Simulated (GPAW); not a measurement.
# Near-edge structure at the O K edge of VPbO3 (Pm-3m), part 2 of 2

Aim: the near-edge shape at the O K edge of VPbO3 (Pm-3m), and what the core hole does to it.

GPAW 26.7.0; X-ray absorption from dipole matrix elements to empty bands, plane-wave PAW LDA+U.

So far. Step 2 (Ground state of the crystal): The mesh shows no gap, so the system is treated as a metal and the core electron is put at the Fermi level (neutral cell). Step 3 (Spectrum without a core hole, O atom 3): Main maxima below 24 eV (height): 0.4 eV (1.25), 2.8 eV (1.38), 4.8 eV (3.11), 13.3 eV (1.76) and 19.2 eV (1.20). A K edge sees empty p states; the first features are O p mixed into the empty d states of the V neighbours, and the broad ones above probably into the cations' higher empty bands.

### 5. Spectrum with XCH, O atom 3

The holes are 6.8 Å apart. In GPAW the data set carries the hole's charge, so charge=0 means a charged cell and charge=-1 a neutral one. The excited electron is kept in the cell, where it fills the lowest empty states and screens the hole. After the field has converged, empty bands are computed with the density fixed and the dipole matrix elements are summed.

File xas.py:

```python
import numpy as np
from ase import Atoms
from ase.parallel import parprint, paropen
from gpaw import GPAW, PW, FermiDirac, Mixer, MixerDif, setup_paths
from gpaw.test import gen
setup_paths.insert(0, '.')
gen('O', name='fch1s', xcname='LDA', corehole=(1, 0, 1), write_xml=True)
from gpaw.mpi import world
world.barrier()

atoms = Atoms('Pb4V4O12',
    cell=[[3.932572, 3.932572, 3.932572],
     [-3.932572, 3.932572, -3.932572],
     [-3.932572, -3.932572, 3.932572]],
    scaled_positions=[[0, 0, 0],
     [0, 0.5, 0.5],
     [0.5, 0, 0.5],
     [0.5, 0.5, 0],
     [0.5, 0, 0],
     [0.5, 0.5, 0.5],
     [0, 0, 0.5],
     [0, 0.5, 0],
     [0.25, 0.75, 0],
     [0.25, 0.25, 0.5],
     [0.75, 0.75, 0.5],
     [0.75, 0.25, 0],
     [0.25, 0, 0.75],
     [0.25, 0.5, 0.25],
     [0.75, 0, 0.25],
     [0.75, 0.5, 0.75],
     [0.5, 0.25, 0.25],
     [0.5, 0.75, 0.75],
     [0, 0.25, 0.75],
     [0, 0.75, 0.25]],
    magmoms=[0.0, 0.0, 0.0, 0.0, 2.0, 2.0, 2.0, 2.0, 0.0, 0.0, 0.0, 0.0, 0.0, 0.0, 0.0, 0.0, 0.0, 0.0, 0.0, 0.0],
    pbc=True)
atoms.calc = calc = GPAW(legacy_gpaw=True, mode=PW(500), xc='LDA', setups={'V': ':d,3.3', 8: 'fch1s'},
    kpts={'size': (3, 3, 3), 'gamma': True}, occupations=FermiDirac(0.1),
    charge=-1, mixer=MixerDif(0.05, 8, 50), maxiter=150,
    convergence={'density': 0.0001}, txt='scf.txt')
energy = atoms.get_potential_energy() + calc.get_reference_energy()
ef = calc.get_fermi_level()
out = dict(energy=energy, fermi=ef, forces=atoms.get_forces().tolist(), magmoms=atoms.get_magnetic_moments().tolist())
parprint(f'all-electron energy {energy:.4f} eV, Fermi level {ef:.4f} eV')
ev = np.array([[calc.get_eigenvalues(k, s) for k in range(len(calc.get_ibz_k_points()))] for s in range(calc.get_number_of_spins())])
out['homo'], out['lumo'], out['counts'] = ev[ev < ef].max(), ev[ev > ef].min(), sorted(set((ev < ef).sum((0, 2)).tolist()))
out['filled'] = (ev[:, 0] < ef).sum(1).tolist()

from ase.units import Ha
from gpaw.xas import dipole_matrix_elements
nb = int(calc.get_number_of_electrons() / 2) + 167
top, nb = nb, nb + 8 + nb // 12
nscf = calc.fixed_density(kpts={'size': (4, 4, 4), 'gamma': True}, nbands=nb,
    convergence={'bands': top, 'eigenstates': 1e-5}, maxiter=60, txt='nscf.txt')
cell = atoms.cell.array
ops = [cell.T @ U.T @ np.linalg.inv(cell.T) for U in nscf.wfs.kd.symmetry.op_scc]
E = np.arange(-6, 34, 0.1)
fwhm = np.interp(E, [4, 25], [0.9, 3.5])
Y, X, zero, highest = 0, 0, 1e9, 1e9
for spin in range(nscf.get_number_of_spins()):
    wfs = nscf.wfs
    A = dipole_matrix_elements(wfs.setups[8])
    eps = np.zeros((wfs.kd.nibzkpts, nb))
    d = np.zeros((3, A.shape[1], wfs.kd.nibzkpts, nb), complex)
    for kpt in wfs.kpt_u:
        if kpt.s == spin and 8 in kpt.P_ani:
            eps[kpt.k] = kpt.eps_n * Ha
            d[:, :, kpt.k] = (kpt.weight * wfs.nspins / 2) ** 0.5 * np.inner(A, kpt.P_ani[8])
    world.sum(eps)
    world.sum(d)
    T = np.einsum('amkn,bmkn->abkn', d, d.conj()).real
    T = sum(np.einsum('ai,ijkn,bj->abkn', R, T, R) for R in ops) / len(ops)
    empty = eps > ef
    zero, highest = min(zero, eps[empty].min()), min(highest, eps[:, top - 1].min())
    lines = [(eps, T, empty)] if spin == 0 else lines + [(eps, T, empty)]
for eps, T, empty in lines:
    f = np.einsum('aakn->akn', T).reshape(3, -1)
    x = eps.ravel() - zero
    w = np.interp(x, E, fwhm) / 2.35482
    g = np.exp(-0.5 * ((E[:, None] - x) / w) ** 2) / (w * (2 * np.pi) ** 0.5)
    Y = Y + (f * empty.ravel()) @ g.T
    X = X + (f * ~empty.ravel()) @ g.T
out.update(E=E.round(2).tolist(), xas=Y.tolist(), xes=X.tolist(), zero=zero, valid=highest - zero, nk=len(eps), nb=nb)
for i in range(0, len(E), 10):
    parprint(f'{E[i]:7.2f}', *(f'{v:10.3e}' for v in Y[:, i]))
import json
with paropen('out.json', 'w') as f:
    json.dump(out, f)
```

Run with:

```bash
OMP_NUM_THREADS=1 mpirun -n 4 gpaw python xas.py
```

Numbers of over 12 decimals in the logs are rounded to 6 here.

Output:

```text
Input parameters:
  charge: -1
  convergence: {density: 0.0001}
  kpts: {gamma: True,
         size: (3, 3, 3)}
  maxiter: 150
  mixer: {backend: pulay,
          beta: 0.05,
          method: difference,
          nmaxold: 8,
          weight: 50}
  mode: {ecut: 500.0,
         name: pw}
  occupations: {fixmagmom: False,
                name: fermi-dirac,
                width: 0.1}
  setups: {8: fch1s,
           V: :d,3.3}

Initialize ...

[... PAW data sets ...]

Reference energy: -2394738.371956  # eV

Spin-polarized calculation.
Initial magnetic moment: 8.000000

[... convergence settings ...]
Symmetries present (total): 4
  [... symmetry matrices ...]

27 k-points: 3 x 3 x 3 Monkhorst-Pack grid
8 k-points in the irreducible part of the Brillouin zone
       k-points in crystal coordinates                weights
   0:     0.00000000    0.00000000    0.00000000          1/27
   1:     0.00000000    0.00000000    0.33333333          2/27
   2:     0.33333333   -0.33333333    0.00000000          2/27
   3:     0.33333333   -0.33333333    0.33333333          4/27
   4:     0.33333333    0.00000000    0.00000000          8/27
   5:     0.33333333    0.00000000    0.33333333          4/27
   6:     0.33333333    0.33333333   -0.33333333          2/27
   7:     0.33333333    0.33333333    0.33333333          4/27

Wave functions: Plane wave expansion
  Cutoff energy: 500.000 eV
  Number of coefficients (min, max): 6099, 6206
  Pulay-stress correction: 0.000000 eV/Ang^3 (de/decut=0.000000)
  Using FFTW library
  Wavefunction extrapolation:
    Improved wavefunction reuse through dual PAW basis

Occupation numbers: Fermi-Dirac:
  width: 0.1000  # eV

Eigensolver
   Davidson(niter=2)

Densities:
  Coarse grid: 36*36*36 grid
  Fine grid: 72*72*72 grid
  Total Charge: 0.000000

Density mixing:
  Method: difference
  Backend: pulay
  Linear mixing parameter: 0.05
  old densities: 8
  Width of damping distribution: 1.1
  Damping of long wavelength oscillations: 50

[... Hamiltonian set-up ...]
Number of atoms: 20
Number of atomic orbitals: 136
Number of bands in calculation: 118
Number of valence electrons: 181
Bands to converge: occupied

... initialized

Initializing position-dependent things.

Density initialized from atomic densities
Creating initial wave functions:
  118 bands from LCAO basis set

              O         O
               O  Pb     O
         O  O V    O    V
             O      Pb

       O    V O
        Pb     O  Pb
         O    V

Atomic positions and initial magnetic moments

Positions:
   0 Pb     0.000000    0.000000    0.000000    ( 0.0000,  0.0000,  0.0000)
   1 Pb    -3.932572    0.000000    0.000000    ( 0.0000,  0.0000,  0.0000)
   2 Pb     0.000000    0.000000    3.932572    ( 0.0000,  0.0000,  0.0000)
   3 Pb     0.000000    3.932572    0.000000    ( 0.0000,  0.0000,  0.0000)
   4 V      1.966286    1.966286    1.966286    ( 0.0000,  0.0000,  2.0000)
   5 V     -1.966286    1.966286    1.966286    ( 0.0000,  0.0000,  2.0000)
   6 V     -1.966286   -1.966286    1.966286    ( 0.0000,  0.0000,  2.0000)
[...]
17 O     -3.932572    1.966286    1.966286    ( 0.0000,  0.0000,  0.0000)
  18 O     -3.932572   -1.966286    1.966286    ( 0.0000,  0.0000,  0.0000)
  19 O     -3.932572    1.966286   -1.966286    ( 0.0000,  0.0000,  0.0000)

Unit cell:
           periodic     x           y           z      points  spacing
  1. axis:    yes    3.932572    3.932572    3.932572    36     0.1545
  2. axis:    yes   -3.932572    3.932572   -3.932572    36     0.1545
  3. axis:    yes   -3.932572   -3.932572    3.932572    36     0.1545

  Lengths:   6.811415   6.811415   6.811415
  Angles:  109.471221 109.471221 109.471221

Effective grid spacing dv^(1/3) = 0.1734

iter:   1  -201.882856                   +8.0357
iter:   2  -194.836269   -0.73  -1.03    +5.9107
[...]
iter:  68  -175.623785c  -6.96  -4.01c   +5.0001
iter:  69  -175.623838c  -7.42c -4.04c   +5.0001

Converged after 69 iterations.

Dipole moment: (-0.328080, -0.000000, -0.328080) |e|*Ang

Total magnetic moment: (0.000000, 0.000000, 5.000082)
Local magnetic moments:
   0 Pb ( 0.000000,  0.000000, -0.002908)
   1 Pb ( 0.000000,  0.000000, -0.003091)
   2 Pb ( 0.000000,  0.000000, -0.003091)
   3 Pb ( 0.000000,  0.000000, -0.002908)
   4 V  ( 0.000000,  0.000000,  1.487710)
   5 V  ( 0.000000,  0.000000,  1.086253)
   6 V  ( 0.000000,  0.000000,  1.086253)
   7 V  ( 0.000000,  0.000000,  1.487710)
   8 O  ( 0.000000,  0.000000, -0.156720)
   9 O  ( 0.000000,  0.000000, -0.036372)
  10 O  ( 0.000000,  0.000000, -0.036372)
  11 O  ( 0.000000,  0.000000, -0.056823)
  12 O  ( 0.000000,  0.000000, -0.024973)
  13 O  ( 0.000000,  0.000000, -0.024973)
  14 O  ( 0.000000,  0.000000, -0.024973)
  15 O  ( 0.000000,  0.000000, -0.024973)
  16 O  ( 0.000000,  0.000000, -0.024973)
  17 O  ( 0.000000,  0.000000, -0.024973)
  18 O  ( 0.000000,  0.000000, -0.024973)
  19 O  ( 0.000000,  0.000000, -0.024973)

Energy contributions relative to reference atoms: (reference = -2394738.371956)

Kinetic:        +95.787714
Potential:     -115.766950
External:        +0.000000
XC:            -155.377048
Entropy (-ST):   -0.142237
Local:           -0.196436
SIC:             +0.000000
--------------------------
Free energy:   -175.694956
Extrapolated:  -175.623838

Spin contamination: 2.081390 electrons
Showing only first 2 kpts
                      Up                     Down
 Kpt  Band  Eigenvalues  Occupancy  Eigenvalues  Occupancy
  0    88      6.18985    0.99999      8.78208    0.00000
  0    89      6.21012    0.99999      8.78580    0.00000
  0    90      6.47634    0.99981      9.18342    0.00000
  0    91      7.11468    0.89913      9.92141    0.00000

  1    88      6.59528    0.99938      9.00930    0.00000
  1    89      6.71428    0.99796      9.09240    0.00000
  1    90      6.77928    0.99609      9.83070    0.00000
  1    91      6.80071    0.99517      9.87058    0.00000

Fermi level: 7.33344

No gap
No difference between direct/indirect transitions

Forces in eV/Ang:
  0 Pb   -0.56467    0.00000   -0.56467
  1 Pb    0.55593    0.00000   -0.55593
  2 Pb   -0.55593    0.00000    0.55593
  3 Pb    0.56467    0.00000    0.56467
  4 V     0.00000    2.61944    0.00000
  5 V     0.00000    0.00000    0.00000
  6 V     0.00000    0.00000    0.00000
[...]
17 O    -0.00720   -0.27016   -0.00167
 18 O    -0.00720    0.27016   -0.00167
 19 O     0.00720    0.27016    0.00167
Scalar-relativistic atomic LDA calculation for O (Oxygen, Z=8)
Core hole in 1s state (1s occupation: 1.0)
300 radial gridpoints.
|------------------------------------------------|
|------------------------------------------------|
[... the atom generator's iteration count ...]

Energy contributions:
-------------------------
Kinetic:      +54.046737
XC:            -5.876031
Potential:   -102.458324
-------------------------
Total:        -54.287618

state      eigenvalue         ekin         rmax
-----------------------------------------------
1s^1.0 :   -21.731873    30.611423        0.127
2s^2.0 :    -1.594915     4.066245        0.801
2p^4.0 :    -1.067100     3.825706        0.682
-----------------------------------------------
(units: Bohr and Hartree)

Generating PAW setup
Kinetic energy of the core from tauc = 30.636371
Cutoffs:
rc(s)=1.300
rc(p)=1.130
rc(d)=1.170
rc(vbar)=1.300
rc(comp)=1.260
rc(nct)=1.300

Kinetic energy of the core states: 30.611423
Charge: 1.0
Core electrons: 1.0
Valence electrons: 6.0
Pseudo-core charge: 0.000198
Shape function alpha=6.299
Pseudo-electron charge 5.280306
state    eigenvalue         norm
--------------------------------
2s(2) :    -1.594915     1.065643
*s    :    -0.594915
2p(4) :    -1.067100     0.787205
*p    :    -0.067100
*d    :     0.000000
--------------------------------

Diagonalizing with gridspacing h=0.050

state   all-electron     PAW
-------------------------------
2s:      -1.594915    -1.596334
2p:      -1.067100    -1.073375
*d:                   -0.060686
*f:                   -0.013559
-------------------------------
all-electron energy -2394913.9958 eV, Fermi level 7.3334 eV
  -6.00  4.782e-59  1.544e-62  4.782e-59
  -5.00  1.190e-42  3.541e-46  1.190e-42
  -4.00  3.259e-29  8.699e-33  3.259e-29
  -3.00  9.954e-19  2.294e-22  9.954e-19
  -2.00  3.444e-11  6.526e-15  3.444e-11
  -1.00  1.378e-06  2.883e-10  1.378e-06
  -0.00  6.566e-05  7.474e-07  6.566e-05
[...]
31.00  9.122e-05  5.700e-05  9.122e-05
  32.00  1.119e-04  5.842e-05  1.119e-04
  33.00  1.252e-04  6.741e-05  1.252e-04
```

The job ended after 17 min (4 MPI ranks of Arm Neoverse V2, shared host; peak memory 1.1 GiB; 68 min of CPU time).

The O K spectrum, O atom 3, excited-electron core hole (neutral cell) (energy from the lowest empty level; intensity scaled to a mean of 1 over the first 20 eV):

```
E (eV)  intensity
  -2.0       0.00
  -1.0       0.01
   0.0       0.36
   1.0       0.11
   2.0       0.28
   3.0       0.93
   4.0       2.25
   5.0       2.37
   6.0       1.06
   7.0       0.17
   8.0       0.00
   9.0       0.02
  10.0       0.25
  11.0       1.10
  12.0       2.01
  13.0       1.94
  14.0       1.48
  15.0       1.09
  16.0       0.94
  17.0       0.95
  18.0       1.11
  19.0       1.21
  20.0       1.08
  21.0       0.82
  22.0       0.57
  23.0       0.44
  24.0       0.41
  25.0       0.45
  26.0       0.50
  27.0       0.54
  28.0       0.56
  29.0       0.56
  30.0       0.58
  31.0       0.66
  32.0       0.77
```

Main maxima below 24 eV (height): 0.1 eV (0.37), 4.9 eV (2.40), 12.4 eV (2.08) and 19.0 eV (1.21). 

The total-energy difference is 523.62 eV.

### 6. With and without the hole

Both curves are counted from their own zero, so only the shift of weight within the empty states shows.

```
E (eV)  no hole   XCH
  -2.0     0.00  0.00
  -1.0     0.01  0.01
   0.0     0.85  0.36
   1.0     0.48  0.11
   2.0     0.64  0.28
   3.0     1.35  0.93
   4.0     2.26  2.25
   5.0     3.03  2.37
   6.0     0.80  1.06
   7.0     0.03  0.17
   8.0     0.00  0.00
   9.0     0.03  0.02
  10.0     0.18  0.25
  11.0     0.62  1.10
  12.0     1.27  2.01
  13.0     1.73  1.94
  14.0     1.56  1.48
  15.0     1.03  1.09
  16.0     0.81  0.94
  17.0     0.80  0.95
  18.0     0.99  1.11
  19.0     1.19  1.21
  20.0     1.11  1.08
  21.0     0.82  0.82
  22.0     0.58  0.57
  23.0     0.44  0.44
  24.0     0.38  0.41
  25.0     0.38  0.45
  26.0     0.41  0.50
  27.0     0.44  0.54
  28.0     0.45  0.56
  29.0     0.44  0.56
  30.0     0.44  0.58
  31.0     0.47  0.66
  32.0     0.54  0.77
```

With each curve scaled to its own mean, the area from −2 to 6 eV with the hole is 6.9 against 9.2, and the centre of weight from −1 to 20 eV moves by +1.1 eV (first and strongest maxima below 20 eV: 0.4 eV (1.25), 2.8 eV (1.38), 4.8 eV (3.11) and 13.3 eV (1.76) without the hole, 0.1 eV (0.37), 4.9 eV (2.40), 12.4 eV (2.08) and 19.0 eV (1.21) with it): the near-edge weight falls against the higher-lying part.

### 7. Summary of results

```
absorber and edge                                    : O K, atom 3 of the ground-state input (counted from 1)
surroundings                                         : 2 V at 1.97 Å (linear, site symmetry 4/mmm)
highest intensity below 16 eV                        : 4.9 eV above the zero, height 2.40
photon energy of the zero (spin-polarised hole, raw) : 523.6 eV (LDA puts this hole about 4 eV below PBE, itself good to a few eV)
```

**Reading.** The O K edge of atom 3, with 2 V at 1.97 Å (linear, site symmetry 4/mmm), has its highest intensity of the first 16 eV at 4.9 eV above the zero, near 529 eV in photon energy (LDA puts this hole about 4 eV below PBE, itself good to a few eV), 2.4 times the mean level of the first 20 eV (Gaussian full width 0.9 eV up to 4 eV, rising linearly to 3.5 eV at 25 eV). With each curve scaled to its own mean, the area from −2 to 6 eV with the hole is 6.9 against 9.2, and the centre of weight from −1 to 20 eV moves by +1.1 eV (first and strongest maxima below 20 eV: 0.4 eV (1.25), 2.8 eV (1.38), 4.8 eV (3.11) and 13.3 eV (1.76) without the hole, 0.1 eV (0.37), 4.9 eV (2.40), 12.4 eV (2.08) and 19.0 eV (1.21) with it): the near-edge weight falls against the higher-lying part. 1 further run of this session is left out of this account as redundant. The hole lies in one spin channel, while the script sums the empty states of both and takes the lower zero; where the two channels are split, this blurs and shifts the curve. The unit cell's mesh shows no gap over 0.35 eV. That is right for a metallic compound; for a small-gap or correlated insulator it would be the fault of the functional or of the assumed magnetic order, and the hole would be screened too well. The spins start ferromagnetically in a simple order, which needn't be the measured one; gap and edge can depend on it. The mesh is coarse (0.28 Å⁻¹ between points), so small maxima may be mesh ripples. Lifetime broadening is put in by hand, and intensities beyond about 20 eV depend on it and on the partial waves; weight that the partial waves miss at high energy is lost. The structure is a computed Materials Project entry and may be a hypothetical form.

[Banner, clock and machine lines of the logs are left out without a mark of their own.]

[Logs are printed without paths, hosts, clocks, repeated set-up lines and the standing remarks that a program may print on its own settings, such as how far it seeks lower states.]

[Hosts, paths, dates, database ids (printed as entryN), source tags and the programs' standing remarks are cut or masked in the printed files.]

[Lists of maxima count a maximum above −3 eV only where it reaches 4 % of the highest in the window and stands out from its surroundings by 2 % of it (1.5 % where it reaches 55 %); shoulders and weaker maxima are passed over, and of the rest the first, up to two pre-edge ones and the few strongest are named.]
